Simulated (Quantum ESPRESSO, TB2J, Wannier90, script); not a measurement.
# CoS2: a test of exchange couplings that could not be completed, part 2 of 2

Aim: exchange couplings of CoS2 from a Wannier model, and a test of them on the energies of other orders.

Quantum ESPRESSO, Wannier90 and TB2J; PBE, plane waves, collinear spins.

So far. Step 2 (The magnetic state): The largest moment ends at 0.29 μB, far under the largest typed one.

## 6. Wannier90, spin down

w_dn.win is the same file as w_up.win; the overlaps are those of the other spin channel.

Run with:

```sh
OMP_NUM_THREADS=1 mpirun -n 4 wannier90.x w_dn > wannier90_dn.out
```

Numbers of over 12 decimals in the logs are rounded to 6 here.

Output:

```text
[excerpt: banners, tables of k-points and intermediate centres left out]
                                    SYSTEM
                                    ------
                              Lattice Vectors (Ang)
                    a_1     1.604863   0.926568   7.100126
                    a_2    -1.604863   0.926568   7.100126
                    a_3     0.000000  -1.853136   7.100126
                   Unit Cell Volume:      63.34796  (Ang^3)
                        Reciprocal-Space Vectors (Ang^-1)
                    b_1     1.957546   1.130189   0.294980
[...]
 All done: wannier90 exiting
```

Wannier90's subspace iteration was stopped at its cap, which is common practice; the check of the interpolation is the first test of the model.

Read from the output:

```
gauge-invariant spread : 13.96 Å²
diagonal spread        : 0.01467 Å²
off-diagonal spread    : 5.472 Å²
total spread           : 19.45 Å²
```

Interpolated by postw90 (geninterp) along a path through the zone, the model misses the run's bands near the Fermi energy by 19 meV r.m.s. (105 meV at most).

## 7. Couplings by TB2J

Run with:

```sh
OMP_NUM_THREADS=1 wann2J.py --posfile POSCAR --efermi 5.5901 --kmesh 9 9 9 --elements Co --prefix_up w_up --prefix_down w_dn --emin -16.0 --nz 60 --rcut 8 --np 1 --output_path TB2J_results > tb2j.out
```

Output:

```text
TB2J version 0.9.22
Copyright (C) 2018-2026  TB2J group.
This software is distributed with the 2-Clause BSD License, without any warranty. For more details, see the LICENSE file delivered with this software.
Reading atomic structure from file ./POSCAR.
Reading Wannier90 hamiltonian: spin up.
Reading Wannier90 hamiltonian: spin down.
Starting to calculate exchange.
Using CPU for calculation.
starting to prepare eigenvalues and eigenvectors for 729 k-points...
Finished preparing eigenvalues and eigenvectors.
starting to prepare eigenvalues and eigenvectors for 729 k-points...
Finished preparing eigenvalues and eigenvectors.
A gap is found at -15.249547, set emin to it.
Green's function Calculation started.
All calculation finished. The results are in TB2J_results directory.
```

The first shells as TB2J gives them (meV; mean, least and largest), not tested:

| pair | distance (Å) | pairs | mean | least | largest |
| --- | --- | --- | --- | --- | --- |
| Co-Co | 3.210 | 6 | 0.00603 | -6.0e-4 | 0.0193 |
| Co-Co | 5.559 | 6 | 0.139 | 0.139 | 0.140 |
| Co-Co | 6.419 | 6 | 0.319 | 0.316 | 0.326 |

## 8. Order ferro +

order.in

```
&control
  calculation = 'scf', prefix = 'w', outdir = './tmp', pseudo_dir = './pseudo'
/
&system
  ibrav = 0, nat = 3, ntyp = 2
  ecutwfc = 82
  occupations = 'smearing', smearing = 'fd', degauss = 0.003675
  nspin = 2
  starting_magnetization(1) = 0.265
/
&electrons
  conv_thr = 1e-07, mixing_beta = 0.25, mixing_mode = 'local-TF', electron_maxstep = 100
/
CELL_PARAMETERS angstrom
 1.60486305 0.92656812 7.10012560
 -1.60486305 0.92656812 7.10012560
 0.00000000 -1.85313623 7.10012560
ATOMIC_SPECIES
 Co 1.0 Co.upf
 S 1.0 S.upf
ATOMIC_POSITIONS crystal
 Co 0.00000000 0.00000000 0.00000000
 S 0.60707300 0.60707300 0.60707300
 S 0.39292700 0.39292700 0.39292700
K_POINTS automatic
 11 11 11 0 0 0
```

Run with:

```sh
OMP_NUM_THREADS=1 mpirun -n 4 pw.x -nk 4 -in order.in > order.out
```

Output:

```text
[excerpt: banner, timings and solver notes left out]
[banner, memory and clock lines left out]
     bravais-lattice index     =            0
     lattice parameter (alat)  =      13.8668  a.u.
     unit-cell volume          =     427.4932 (a.u.)^3
     number of atoms/cell      =            3
     number of atomic types    =            2
     number of electrons       =        29.00
[...]
xc contribution           =     -68.68725375 Ry
     ewald contribution        =     -92.47429500 Ry
     total magnetization       =     0.43 Bohr mag/cell
     absolute magnetization    =     0.44 Bohr mag/cell
     convergence has been achieved in  13 iterations
     XML data file, charge density, pseudopotentials, collected wavefunctions
                                        0.00s GPU  (    3408 calls)
                                        0.00s GPU  (    3408 calls)
[key lines of the parts left out:]
!    total energy              =    -350.27066269 Ry
the Fermi energy is     5.5935 ev
```

Elapsed: 11 min, on 4 MPI ranks.

The run ends ferromagnetic, with a largest moment of 0.31 μB and 0.000 eV an atom from the first run.

## 9. Order antiferro q=(0,0,1/2) +−

order.in

```
&control
  calculation = 'scf', prefix = 'w', outdir = './tmp', pseudo_dir = './pseudo'
/
&system
  ibrav = 0, nat = 6, ntyp = 3
  ecutwfc = 82
  occupations = 'smearing', smearing = 'fd', degauss = 0.003675
  nspin = 2
  starting_magnetization(1) = 0.265
  starting_magnetization(2) = -0.265
/
&electrons
  conv_thr = 1e-07, mixing_beta = 0.25, mixing_mode = 'local-TF', electron_maxstep = 100
/
CELL_PARAMETERS angstrom
 1.60486305 0.92656812 7.10012560
 -1.60486305 0.92656812 7.10012560
 0.00000000 -3.70627247 14.20025120
ATOMIC_SPECIES
 Co1 1.0 Co.upf
 Co2 1.0 Co.upf
 S 1.0 S.upf
ATOMIC_POSITIONS crystal
 Co1 0.00000000 0.00000000 0.00000000
 Co2 0.00000000 0.00000000 0.50000000
 S 0.60707300 0.60707300 0.30353650
 S 0.60707300 0.60707300 0.80353650
 S 0.39292700 0.39292700 0.19646350
 S 0.39292700 0.39292700 0.69646350
K_POINTS automatic
 11 11 6 0 0 0
```

Output:

```text
[excerpt: banner, timings and solver notes left out]
[banner, memory and clock lines left out]
     bravais-lattice index     =            0
     lattice parameter (alat)  =      13.8668  a.u.
     unit-cell volume          =     854.9864 (a.u.)^3
     number of atoms/cell      =            6
     number of atomic types    =            3
     number of electrons       =        58.00
     number of Kohn-Sham states=           35
     kinetic-energy cutoff     =      82.0000  Ry
[...]
estimated scf accuracy    <       0.00183716 Ry
     total magnetization       =     0.00 Bohr mag/cell
     absolute magnetization    =     1.39 Bohr mag/cell
     iteration #  7     ecut=    82.00 Ry     beta= 0.25
     c_bands:  1 eigenvalues not converged
     total energy              =    -700.54118081 Ry
     estimated scf accuracy    <       0.00042611 Ry
     total magnetization       =    -0.00 Bohr mag/cell
     absolute magnetization    =     1.14 Bohr mag/cell
     iteration #  8     ecut=    82.00 Ry     beta= 0.25
     iteration #  8     ecut=    82.00 Ry     beta= 0.25
```

Elapsed: 36 min, on 4 MPI ranks.

The run was cut off at its time limit.

## 10. Outcome

| Property | Result |
| --- | --- |
| test of the couplings | not completed |

**Reading.** Fewer than two orders converged with their typed signs and full moments, so there is no difference of energies to predict.

[Logs and program files are shortened in this print: banners, set-up blocks, solver, clock and traceback lines can be left out without a mark of their own.]

[Logs are printed without paths, hosts, clocks, repeated set-up lines and the standing remarks that a program may print on its own settings, such as how far it seeks lower states.]

[Hosts, paths, dates, database ids (printed as entryN), source tags and the programs' standing remarks are cut or masked in the printed files.]

[Where a cell is said to come from a database of computed structures, the database is the Materials Project.]

[Lattice constants of own cells that a recipe calls measured were typed without a cited source.]

[This study's Quantum ESPRESSO runs used version 7.5.]
